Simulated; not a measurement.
# Effective band structure of Li2ZrN2 with O on a N site

How much of the parent's band structure survives the defect in Li2ZrN2 with O on a N site?

Calculated with an electronic-structure code; DFT, PBEsol, plane-wave PAW, default files, scalar-relativistic.

## (1) The host crystal

It takes space group P-3m1 (No. 164, trigonal). The conventional cell has a = 3.278 Å, b = 3.278 Å, c = 5.434 Å, α = 90.00°, β = 90.00°, γ = 120.00°. Nearest to Zr lie 6 N at 2.25 Å. N has 4 Li at 2.08 to 2.14 Å and 3 Zr at 2.25 Å nearest. Nearest to Li lie 4 N at 2.08 to 2.14 Å and 3 Li at 2.28 Å. Farther neighbours and most contacts between anions are not listed.

Coordinates:

```cif
data_structure
_symmetry_space_group_name_H-M 'P-3m1'
_symmetry_Int_Tables_number 164
_cell_length_a 3.2783
_cell_length_b 3.2783
_cell_length_c 5.4338
_cell_angle_alpha 90.000
_cell_angle_beta 90.000
_cell_angle_gamma 120.000
_cell_volume 50.57
loop_
_atom_site_label
_atom_site_type_symbol
_atom_site_symmetry_multiplicity
_atom_site_Wyckoff_symbol
_atom_site_fract_x
_atom_site_fract_y
_atom_site_fract_z
_atom_site_occupancy
Zr1 Zr 1 a 0.00000 0.00000 0.00000 1
N1 N 2 d 0.33333 0.66667 0.22310 1
Li1 Li 2 d 0.33333 0.66667 0.61643 1
```

## (2) The host crystal

The perfect host is the reference for the supercell.

File input.yaml:

```yaml
crystal:
  lattice:
    - [3.2783064705, 0.0, 0.0]
    - [-1.6391532353, 2.8390966849, 0.0]
    - [0.0, 0.0, 5.43381109]
  atoms:
    - { symbol: Zr, position: [0.0, 0.0, 0.0] }
    - { symbol: "N", position: [0.3333333333, 0.6666666667, 0.22310477] }
    - { symbol: "N", position: [0.6666666667, 0.3333333333, 0.77689523] }
    - { symbol: Li, position: [0.3333333333, 0.6666666667, 0.61642672] }
    - { symbol: Li, position: [0.6666666667, 0.3333333333, 0.38357328] }
kpoints:
  mp_grid: { grid: [12, 12, 4] }
scf:
  occupations: { method: fermi_dirac, width: 0.02 }
  n_extra_bands: 4
hamiltonian:
  xc: pbesol
  pseudopotentials: { kind: paw }
output:
  forces: true
  stress: true
```

Command:

```sh
> dft run input.yaml --threads 4 --pin off --max-ram 10240MiB --backend cpu --events-out ev --progress --plain --runs-dir out
```

Numbers of over 12 decimals in the logs are rounded to 6 here.

Output:

```text
scf.n_extra_bands = 4 over 14 filled bands (N_el = 28.0): the run solves 18 bands
Engine: dft, x86_64-unknown-linux-gnu
Pseudopotentials: kind: paw
Pseudopotential: Zr, paw, valence charge 12, recommended cutoff 420 eV (normal), Zr.paw
Pseudopotential: N, paw, valence charge 5, recommended cutoff 420 eV (normal), N.paw
Pseudopotential: Li, paw, valence charge 3, recommended cutoff 420 eV (normal), Li.paw
Functional definition: PBEsol
  exchange = pbesol_x
  correlation = pbesol_c
Crystal: 5 atoms, lattice volume = 50.575 Å³
Basis set: ecut = 420 eV, 1003 PW (Γ), exchange–correlation on 48×48×80 points (8 copies of the dense FFT grid, shifted against one another)
Bands: 18, of which v1, the nominal top of the filled ones, is band 14 counted from 1 (13 counted from 0)
Symmetry: 12 space group operations
Space group: P-3m1 (ITA 164), of the structure as read, at distance tolerance 3.7e-5 Å
k-points: 69 of 576
Non-local potential: Zr, projectors of the file, l = 0: 3, l = 1: 2, l = 2: 2, l = 3: 2
Non-local potential: N, projectors of the file, l = 0: 2, l = 1: 2, l = 2: 1
Non-local potential: Li, projectors of the file, l = 0: 3, l = 1: 2, l = 2: 1
PAW form: soft (Blöchl's): semilocal exchange-correlation on the pseudo side does not see the compensation charge
PAW frozen core: Zr, regenerated for the run's functional, and the local potential with it (the file was generated under x = pbe(κ = 0.804, μ = 0.219515), c = pbe(β = 0.066725))
PAW frozen core: N, regenerated for the run's functional, and the local potential with it (the file was generated under x = pbe(κ = 0.804, μ = 0.219515), c = pbe(β = 0.066725))
PAW one-centre angular grid: Zr, 590 points (default); XC on 64 Gauss nodes
PAW one-centre angular grid: N, 110 points (default); XC on 64 Gauss nodes
PAW one-centre angular grid: Li, 110 points (default); XC on 64 Gauss nodes
Initial density: superposition of atomic densities (neutral atoms: chi_scale 0, normalization atom), corrected by the library's trained network
Initial wavefunctions: pseudopotential atomic-orbital guess
Functional: x = pbesol(κ = 0.804, μ = 0.123457), c = pbesol(β = 0.046)
SCF iter   1: F=—  HF=-5297.756547 eV  |F-HF|=—  |Δ(HF+E_count)|=         —  Δρ=1.30e-2  dr2=1.00e-1  ethr=1.77e-3  ⟨swp⟩=5.8  Hψ=5696  notcnv=0
preconditioner: auto → none  [insulator: Δε(μ)=1.522 eV  Ē_g=9.022 eV  σ=0.020 eV  W_gap=1.00  n_scr=10 (ndim 8)  ℏωp=20.9 eV  f_vac=0.000  D(μ)=0.00/eV (n_scr^D=0)  ε∞_Penn≈6.4]
SCF iter   2: F=—  HF=-5297.733761 eV  |F-HF|=—  |Δ(HF+E_count)|=   2.28e-2  Δρ=1.99e-3  dr2=2.38e-3  ethr=3.59e-4  ⟨swp⟩=2.6  Hψ=2430  notcnv=0
SCF iter   3: F=—  HF=-5297.733194 eV  |F-HF|=—  |Δ(HF+E_count)|=   5.67e-4  Δρ=6.69e-4  dr2=1.38e-4  ethr=8.51e-6  ⟨swp⟩=2.1  Hψ=1915  notcnv=0
SCF iter   4: F=—  HF=-5297.733185 eV  |F-HF|=—  |Δ(HF+E_count)|=   8.31e-6  Δρ=2.11e-4  dr2=3.67e-5  ethr=4.93e-7  ⟨swp⟩=2.2  Hψ=2108  notcnv=0
SCF iter   5: F=—  HF=-5297.733216 eV  |F-HF|=—  |Δ(HF+E_count)|=   3.10e-5  Δρ=5.70e-5  dr2=7.35e-7  ethr=1.31e-7  ⟨swp⟩=2.0  Hψ=1645  notcnv=0
SCF iter   6: F=-5297.733217 eV  HF=-5297.733217 eV  |F-HF|=7.06e-9  |Δ(HF+E_count)|=   3.35e-7  Δρ=8.08e-6  dr2=1.58e-8  ethr=3.57e-10  ⟨swp⟩=4.0  Hψ=4401  notcnv=0
SCF 1 converged in 6 iterations: F = -5297.733217 eV  dr2 = 1.58e-8
  greatest PAW one-centre occupation: 1.000 electrons in one spin orbital (limit 2), on the Li atom at site 4 (counted from 0), in its partial waves of l = 0
SCF converged after 6 iterations
Free energy (F): -5297.733217 eV
Harris-Foulkes:  -5297.733217 eV  (|F-HF|=7.06e-9)
Internal energy: -5297.733217 eV  (E = F + TS)
E sigma→0 (E₀):  -5297.733217 eV
Fermi energy:    10.320973 eV
--- Per-component energies (eV) ---
  E_band       = -237.508147
  E_kinetic    = 641.288230
  E_local      = -1318.412788  (includes V_loc(G=0)·N_el)
  E_nonlocal   = 103.171344
  E_hartree    = 426.049275
  E_xc         = -304.230824
  E_vxc        = -374.533715  (∫ρ·V_xc dr)
  E_paw        = -3182.588538  (= ΣΔE_a)
  E_vpaw       = -141.117793  (= ΣTr[D̂ρ^β])
  E_aug_tail   = 0.000231  (compensation charges beyond the density's cutoff)
  E_ewald      = -1663.232065
  E_core_change = 0.221918  (= ΣΔE_core)
  E_smearing   = -0.000000  (= −TS)
  E_closure    = -0.000000  (closes the sum)
  Σ components = -5297.733217   (vs F -5297.733217, Δ=0.00e0)
--- Forces (eV/Å), atoms counted from 1 ---
  atom   1  Zr     0.00000000     0.00000000     0.00000000
  atom   2  N      0.00000000    -0.00000000    -0.15502580
  atom   3  N     -0.00000000     0.00000000     0.15502580
  atom   4  Li    -0.00000000    -0.00000000     0.04986916
  atom   5  Li     0.00000000     0.00000000    -0.04986916
  max |Σ_I F_I| component: 9.25e-18 eV/Å
--- Stress (GPa, compression-positive) ---
       -3.119803      -0.000000      -0.000000
        0.000000      -3.119803       0.000000
       -0.000000       0.000000      -2.149705
  P = ⅓ Tr σ = -2.7964 GPa (-27.964 kbar)
```

Wall time 2.2 s (4 threads of Intel Xeon at 2.60GHz (Ice Lake), shared host); peak memory 0.45 GiB; 4.1 s of CPU time.

This step gave:

```
free energy         : -5297.7332 eV
Fermi energy        : 10.32 eV
gap by band count   : 1.680 eV
symmetry operations : 12
pressure            : -2.796 GPa
```

The largest force, 0.16 eV/Å, shows that the atoms would still move at this level, mesh and basis. At -2.8 GPa the cell is away from the equilibrium volume of this level: left free, it would shrink.

## (3) Relaxation

System of this step: Li8Zr4N7O. The cell holds 20 atoms: 4 Zr, 7 N, 1 O and 8 Li. Cell: a = 6.346 Å, b = 6.346 Å, c = 6.557 Å, α = 105.0°, β = 105.0°, γ = 117.8°. It derives from Li2ZrN2. How the cell was made: dopant; site: N; dopant: O. Nearest the centre at fractional (0.278, 0.055, 0.333): O10 at 0.00 Å, Li16 at 2.08 Å, Li13 at 2.08 Å, Li14 at 2.08 Å, Li18 at 2.14 Å, Zr3 at 2.25 Å, Zr1 at 2.25 Å, Zr4 at 2.25 Å.

Atoms near a foreign or missing neighbour move off the ideal sites, so they are relaxed first.

File input.yaml:

```yaml
crystal:
  lattice:
    - [-1.6391532353, 2.8390966849, -5.43381109]
    - [-1.6391532353, 2.8390966849, 5.43381109]
    - [6.556612941, 0.0, 0.0]
  atoms:
    - { symbol: Zr, position: [0.0, 0.0, 0.0], spin: 0.3 }
    - { symbol: Zr, position: [0.5, 0.5, 0.0] }
    - { symbol: Zr, position: [0.0, 0.0, 0.5], spin: 0.3 }
    - { symbol: Zr, position: [0.5, 0.5, 0.5], spin: 0.3 }
    - { symbol: "N", position: [0.2217809484, 0.4448857184, 0.1666666666] }
    - { symbol: "N", position: [0.7217809483, 0.9448857183, 0.1666666666] }
    - { symbol: "N", position: [0.2217809484, 0.4448857184, 0.6666666666] }
    - { symbol: "N", position: [0.7217809483, 0.9448857183, 0.6666666666] }
    - { symbol: "N", position: [0.7782190516, 0.5551142816, 0.3333333334] }
    - { symbol: O, position: [0.2782190516, 0.0551142816, 0.3333333334], spin: 0.3 }
    - { symbol: "N", position: [0.7782190516, 0.5551142816, 0.8333333333] }
    - { symbol: "N", position: [0.2782190516, 0.0551142816, 0.8333333333] }
    - { symbol: Li, position: [0.0251199733, 0.6415466934, 0.1666666666], spin: 0.3 }
    - { symbol: Li, position: [0.5251199733, 0.1415466934, 0.1666666666], spin: 0.3 }
    - { symbol: Li, position: [0.0251199733, 0.6415466934, 0.6666666666] }
    - { symbol: Li, position: [0.5251199733, 0.1415466934, 0.6666666666], spin: 0.3 }
    - { symbol: Li, position: [0.9748800266, 0.3584533066, 0.3333333334] }
    - { symbol: Li, position: [0.4748800266, 0.8584533066, 0.3333333334], spin: 0.3 }
    - { symbol: Li, position: [0.9748800266, 0.3584533066, 0.8333333333] }
    - { symbol: Li, position: [0.4748800266, 0.8584533066, 0.8333333333] }
magnetization:
  spin_polarized: true
kpoints:
  mp_grid: { grid: [4, 4, 4] }
scf:
  occupations: { method: fermi_dirac, width: 0.02 }
  n_extra_bands: 16
hamiltonian:
  xc: pbesol
  pseudopotentials: { kind: paw }
output:
  forces: true
relax:
  f_tol: 0.04
  max_steps: 40
```

Output:

```text
Warning: the band count 73 (scf.n_extra_bands) hosts the net moment |M| = 2.4000 μB (N_el = 113) but caps the reachable moment at 2·n_bands − N_el = 33.0000 μB, below the 78 bands that the automatic rule leaves for it — a moment growing past the seed, or the majority channel's smearing tail, pins there with fewer empty majority states than that count leaves; raise or omit scf.n_extra_bands unless the cap is intended
[...]
Crystal: 20 atoms, lattice volume = 202.299 Å³
Basis set: ecut = 420 eV, 3919 PW (Γ), exchange–correlation on 90×90×90 points (8 copies of the dense FFT grid, shifted against one another)
Bands: 73, of which v1, the nominal top of the filled ones, is band 57 counted from 1 (56 counted from 0)
Symmetry: 2 space group operations
[...]
k-points: 24 of 64 (time reversal used)
[...]
Starting moments: Σ|m| = 2.4 μB on 8 of 20 sites
[...]
SCF iter   1: F=—  HF=-21377.033935 eV  |F-HF|=—  |Δ(HF+E_count)|=         —  Δρ=4.40e-2 (↑4.40e-2 ↓3.67e-2)  dr2=1.96e1  dr2_m=1.32e-1  M=0.211 μB ∫|m|=0.452 μB  β_m=0.30  ethr=3.10e-3  ⟨swp⟩=6.5  Hψ=13551  notcnv=0  defer=85
[...]
spin=Collinear: Kerker preconditioning applied to the charge; magnetization (m = ρ↑ − ρ↓) channel mixes plain (no charge-response kernel on spin).
SCF iter   2: F=—  HF=-21373.338682 eV  |F-HF|=—  |Δ(HF+E_count)|=    3.70e0  Δρ=2.44e-2 (↑2.44e-2 ↓1.98e-2)  dr2=7.33e0  dr2_m=7.14e-2  M=0.148 μB ∫|m|=0.366 μB  β_m=0.47  ethr=3.10e-3  ⟨swp⟩=2.1  Hψ=5977  notcnv=0  defer=408
[...]
SCF iter  12: F=-21372.734348 eV  HF=-21372.734349 eV  |F-HF|=1.29e-6  |Δ(HF+E_count)|=   1.84e-6  Δρ=1.43e-5 (↑1.42e-5 ↓1.43e-5)  dr2=1.98e-6  dr2_m=2.36e-9  M=-0.000 μB ∫|m|=0.000 μB  ethr=6.52e-9  ⟨swp⟩=1.0  Hψ=8634  notcnv=0
WARN: the starting moments were not kept: the SCF closed with an absolute magnetisation of 2.1e-4 μB, where they sum to 2.4 μB in size (8 sites). That is at most 0.1 of that sum. Measured as dr2_m measures the in/out step, that magnetisation stands 1.4e-9 eV from none, at or under the dr2_threshold of 4.0e-5 eV: it is no larger than a step whose dr2_m would equal this threshold. The system may hold no moment; this SC [...]
SCF 1 converged in 12 iterations: F = -21372.734348 eV  dr2 = 1.98e-6
[...]
relax step   1: F+E_penalty+E_count = -21372.73434771 eV  Δ(F+E_penalty+E_count) = +0.000e0 eV  max|allowed force component| = 1.301e0 eV/Å  Δτ_max = 0.0000 Å  (12 SCF iters, dr2 threshold 4.00e-5 eV, accepted)
[...]
Starting moments: Σ|m| = 2.4 μB on 8 of 20 sites; this step starts from the density that it was given
[...]
iter 1 solved again at ethr=1.53e-4 eV; its pass at ethr=3.10e-3 eV (dr2=1.73e-1 eV) is discarded
[...]
SCF iter   6: F=-21372.780918 eV  HF=-21372.780929 eV  |F-HF|=1.12e-5  |Δ(HF+E_count)|=   2.99e-5  Δρ=3.96e-5 (↑3.88e-5 ↓3.96e-5)  dr2=1.94e-5  dr2_m=6.19e-8  M=0.000 μB ∫|m|=0.000 μB  ethr=8.85e-8  ⟨swp⟩=2.0  Hψ=10142  notcnv=0
the starting moments were not kept: the SCF closed with an absolute magnetisation of 1.5e-4 μB, where they sum to 2.4 μB in size (8 sites). That is at most 0.1 of that sum. Measured as dr2_m measures the in/out step, that magnetisation stands 1.5e-9 eV from none, at or under the dr2_threshold of 1.0e-4 eV: it is no larger than a step whose dr2_m would equal this threshold.
SCF 2 converged in 6 iterations: F = -21372.780918 eV  dr2 = 1.94e-5
[...]
relax step   2: F+E_penalty+E_count = -21372.78091791 eV  Δ(F+E_penalty+E_count) = -4.657e-2 eV  max|allowed force component| = 1.290e0 eV/Å  Δτ_max = 0.0950 Å  (6 SCF iters, dr2 threshold 1.00e-4 eV, accepted)
SCF iter   1: F=—  HF=-21372.917908 eV  |F-HF|=—  |Δ(HF+E_count)|=         —  Δρ=2.83e-3 (↑2.60e-3 ↓2.83e-3)  dr2=6.35e-2  dr2_m=1.43e-3  M=0.001 μB ∫|m|=0.015 μB  β_m=0.65  ethr=4.88e-4  ⟨swp⟩=4.0  Hψ=7226  notcnv=0  defer=406
[...]
SCF iter   6: F=-21372.903927 eV  HF=-21372.903932 eV  |F-HF|=4.76e-6  |Δ(HF+E_count)|=   1.06e-5  Δρ=2.46e-5 (↑2.39e-5 ↓2.46e-5)  dr2=6.91e-6  dr2_m=4.63e-8  M=0.000 μB ∫|m|=0.000 μB  ethr=4.96e-8  ⟨swp⟩=1.6  Hψ=8702  notcnv=0
[...]
SCF 3 converged in 6 iterations: F = -21372.903927 eV  dr2 = 6.91e-6
relax step   3: F+E_penalty+E_count = -21372.90392734 eV  Δ(F+E_penalty+E_count) = -1.230e-1 eV  max|allowed force component| = 2.675e-1 eV/Å  Δτ_max = 0.0476 Å  (6 SCF iters, dr2 threshold 1.00e-4 eV, accepted)
[...]
relax step   4: F+E_penalty+E_count = -21372.90573701 eV  Δ(F+E_penalty+E_count) = -1.810e-3 eV  max|allowed force component| = 1.412e-1 eV/Å  Δτ_max = 0.0275 Å  (7 SCF iters, dr2 threshold 4.47e-6 eV, accepted)
[...]
relax step   5: F+E_penalty+E_count = -21372.91371683 eV  Δ(F+E_penalty+E_count) = -7.980e-3 eV  max|allowed force component| = 4.098e-2 eV/Å  Δτ_max = 0.0180 Å  (8 SCF iters, accepted)
[...]
relax step   6: F+E_penalty+E_count = -21372.91450467 eV  Δ(F+E_penalty+E_count) = -7.878e-4 eV  max|allowed force component| = 5.558e-2 eV/Å  Δτ_max = 0.0147 Å  (10 SCF iters, accepted)
SCF iter   1: F=—  HF=-21372.915079 eV  |F-HF|=—  |Δ(HF+E_count)|=         —  Δρ=3.07e-4 (↑2.72e-4 ↓3.07e-4)  dr2=7.37e-4  dr2_m=7.59e-5  M=-0.000 μB ∫|m|=0.002 μB  β_m=0.65  ethr=4.82e-6  ⟨swp⟩=2.0  Hψ=6362  notcnv=0  defer=406
[...]
SCF iter   8: F=-21372.914975 eV  HF=-21372.914975 eV  |F-HF|=6.59e-8  |Δ(HF+E_count)|=   2.57e-8  Δρ=2.04e-6 (↑2.04e-6 ↓2.04e-6)  dr2=7.30e-8  dr2_m=1.33e-12  M=0.000 μB ∫|m|=0.000 μB  ethr=4.81e-11  ⟨swp⟩=1.9  Hψ=9076  notcnv=0
[...]
SCF 7 converged in 8 iterations: F = -21372.914975 eV  dr2 = 7.30e-8
relax step   7: F+E_penalty+E_count = -21372.91497541 eV  Δ(F+E_penalty+E_count) = -4.707e-4 eV  max|allowed force component| = 1.075e-2 eV/Å  Δτ_max = 0.0048 Å  (8 SCF iters, accepted)
SCF converged after 8 iterations
Magnetization: 0.0000 μB (56.5000 up, 56.5000 down)
Absolute magnetization: 0.0000 μB (∫|ρ↑−ρ↓|, with the PAW one-centre terms)
[...]
Per-site moments (μB) at R_I (Å): [(3.255707412565597e-9, 0.913812), (2.142800252413135e-9, 0.930372), (3.0754269403836224e-9, 0.912489), (3.07542688321321e-9, 0.912489), (2.8474466774304803e-8, 0.851399), (2.8474466747920014e-8, 0.851399), (-4.3318767968337476e-8, 0.846261), (2.2911006350801126e-9, 0.858028), (3.305189728699052e-8, 0.848646), (2.0916713119092683e-8, 0.846830), (-3.019422303658995e-8, 0.853621), (-3. [...]
Free energy (F): -21372.914975 eV
[...]
Internal energy: -21372.910263 eV  (E = F + TS)
E sigma→0 (E₀):  -21372.912619 eV
Entropy (-TS):   -0.004712 eV (-0.236 meV/atom)
Fermi energy:    11.334633 eV
[...]
--- Forces (eV/Å), atoms counted from 1 ---
  atom   1  Zr     0.00397199     0.00229323     0.00058642
  atom   2  Zr     0.00462441     0.00266990    -0.01074932
  atom   3  Zr    -0.00108260    -0.00285439     0.00565713
  atom   4  Zr    -0.00301327     0.00048963     0.00565713
  atom   5  N      0.00286105    -0.00391513    -0.00272788
  atom   6  N     -0.00196008     0.00443531    -0.00272788
  atom   7  N     -0.00380541    -0.00219705     0.00081614
  atom   8  N     -0.00160210    -0.00092497    -0.00088795
  atom   9  N     -0.00112949    -0.00065211    -0.00284312
  atom  10  O     -0.00120485    -0.00069562    -0.00249831
  atom  11  N     -0.00064181    -0.00457875     0.00255137
  atom  12  N     -0.00428622     0.00173355     0.00255137
  atom  13  Li     0.00141376     0.00348071     0.00049059
  atom  14  Li     0.00372126    -0.00051600     0.00049059
  atom  15  Li    -0.00077893    -0.00044971     0.00128419
  atom  16  Li     0.00315614     0.00182220    -0.00231033
  atom  17  Li    -0.00095600    -0.00055195     0.00267381
  atom  18  Li    -0.00315167    -0.00181962     0.00064372
  atom  19  Li     0.00247536     0.00026730     0.00069572
  atom  20  Li     0.00146917     0.00201008     0.00069572
  max |Σ_I F_I| component: 8.07e-5 eV/Å
--- Relaxed structure (7 steps of the walk, 7 accepted, 0 SCFs on fresh bases) ---
  F+E_penalty+E_count = -21372.91497541 eV   max|allowed force component| = 1.075e-2 eV/Å
  atoms:
    - { symbol: Zr, position: [-0.00612419, -0.000780708, -0.0069049] }
    - { symbol: Zr, position: [0.499926, 0.499947, -0.000126656] }
    - { symbol: Zr, position: [-0.00556276, -0.00123626, 0.503527] }
    - { symbol: Zr, position: [0.504764, 0.509090, 0.503527] }
    - { symbol: N, position: [0.220418, 0.445548, 0.167956] }
    - { symbol: N, position: [0.722408, 0.947538, 0.167956] }
    - { symbol: N, position: [0.221088, 0.443239, 0.664327] }
    - { symbol: N, position: [0.719280, 0.946528, 0.665809] }
    - { symbol: N, position: [0.779303, 0.556193, 0.335496] }
    - { symbol: O, position: [0.287046, 0.046402, 0.333448] }
    - { symbol: N, position: [0.779949, 0.556336, 0.832680] }
    - { symbol: N, position: [0.276344, 0.052731, 0.832680] }
    - { symbol: Li, position: [0.019581, 0.636618, 0.165395] }
    - { symbol: Li, position: [0.528777, 0.145814, 0.165395] }
    - { symbol: Li, position: [0.022787, 0.642204, 0.664991] }
    - { symbol: Li, position: [0.526331, 0.144354, 0.670685] }
    - { symbol: Li, position: [0.978574, 0.356742, 0.335317] }
    - { symbol: Li, position: [0.474502, 0.856065, 0.330567] }
    - { symbol: Li, position: [0.978925, 0.361954, 0.833638] }
    - { symbol: Li, position: [0.471684, 0.854713, 0.833638] }
```

Run time: 80 s. Hardware: 4 threads; peak memory 1.1 GiB.

The steps of the relaxation:

```csv
step,energy less that of the first step (eV),largest force component (eV/Å)
1,0.0000,1.3014
2,-0.0466,1.2901
3,-0.1696,0.2675
4,-0.1714,0.1412
5,-0.1794,0.0410
6,-0.1802,0.0556
7,-0.1806,0.0108
```

Forces are held to the 2 operations that the run works with; a distortion that breaks them can't arise in this run.

The atoms that moved most (Å):

```csv
atom,dx,dy,dz,length
O10,0.001,0.000,-0.095,0.095
Zr1,-0.034,-0.020,0.029,0.049
Zr3,0.034,-0.019,0.024,0.046
Zr4,0.000,0.039,0.024,0.046
Li17,0.010,0.006,-0.029,0.031
Li13,0.009,-0.030,0.003,0.031
Li14,-0.021,0.022,0.003,0.031
Li16,0.020,0.011,0.009,0.024
```

This step gave:

```yaml
free_energy: -21372.9150 eV
energy_at_zero_smearing: -21372.9126 eV
smearing_term_ts: 0.004712 eV
fermi_energy: 11.33 eV
symmetry_operations: 2
```

The relaxation ends 9.0 meV an atom lower, with a largest force component of 0.011 eV/Å. No moment survives the cycle: this start ends non-magnetic.

(Part 1 of 3 ends here.)

[Logs are printed without paths, hosts, clocks, repeated set-up lines and the standing remarks that a program may print on its own settings, such as how far it seeks lower states.]

[Hosts, paths, dates, database ids (printed as entryN), source tags and the programs' standing remarks are cut or masked in the printed files.]

[Maps of the electrostatic potential energy from the program leave out the sawtooth potential of an applied field or a dipole correction, so their vacuum need not be flat; work functions include it.]
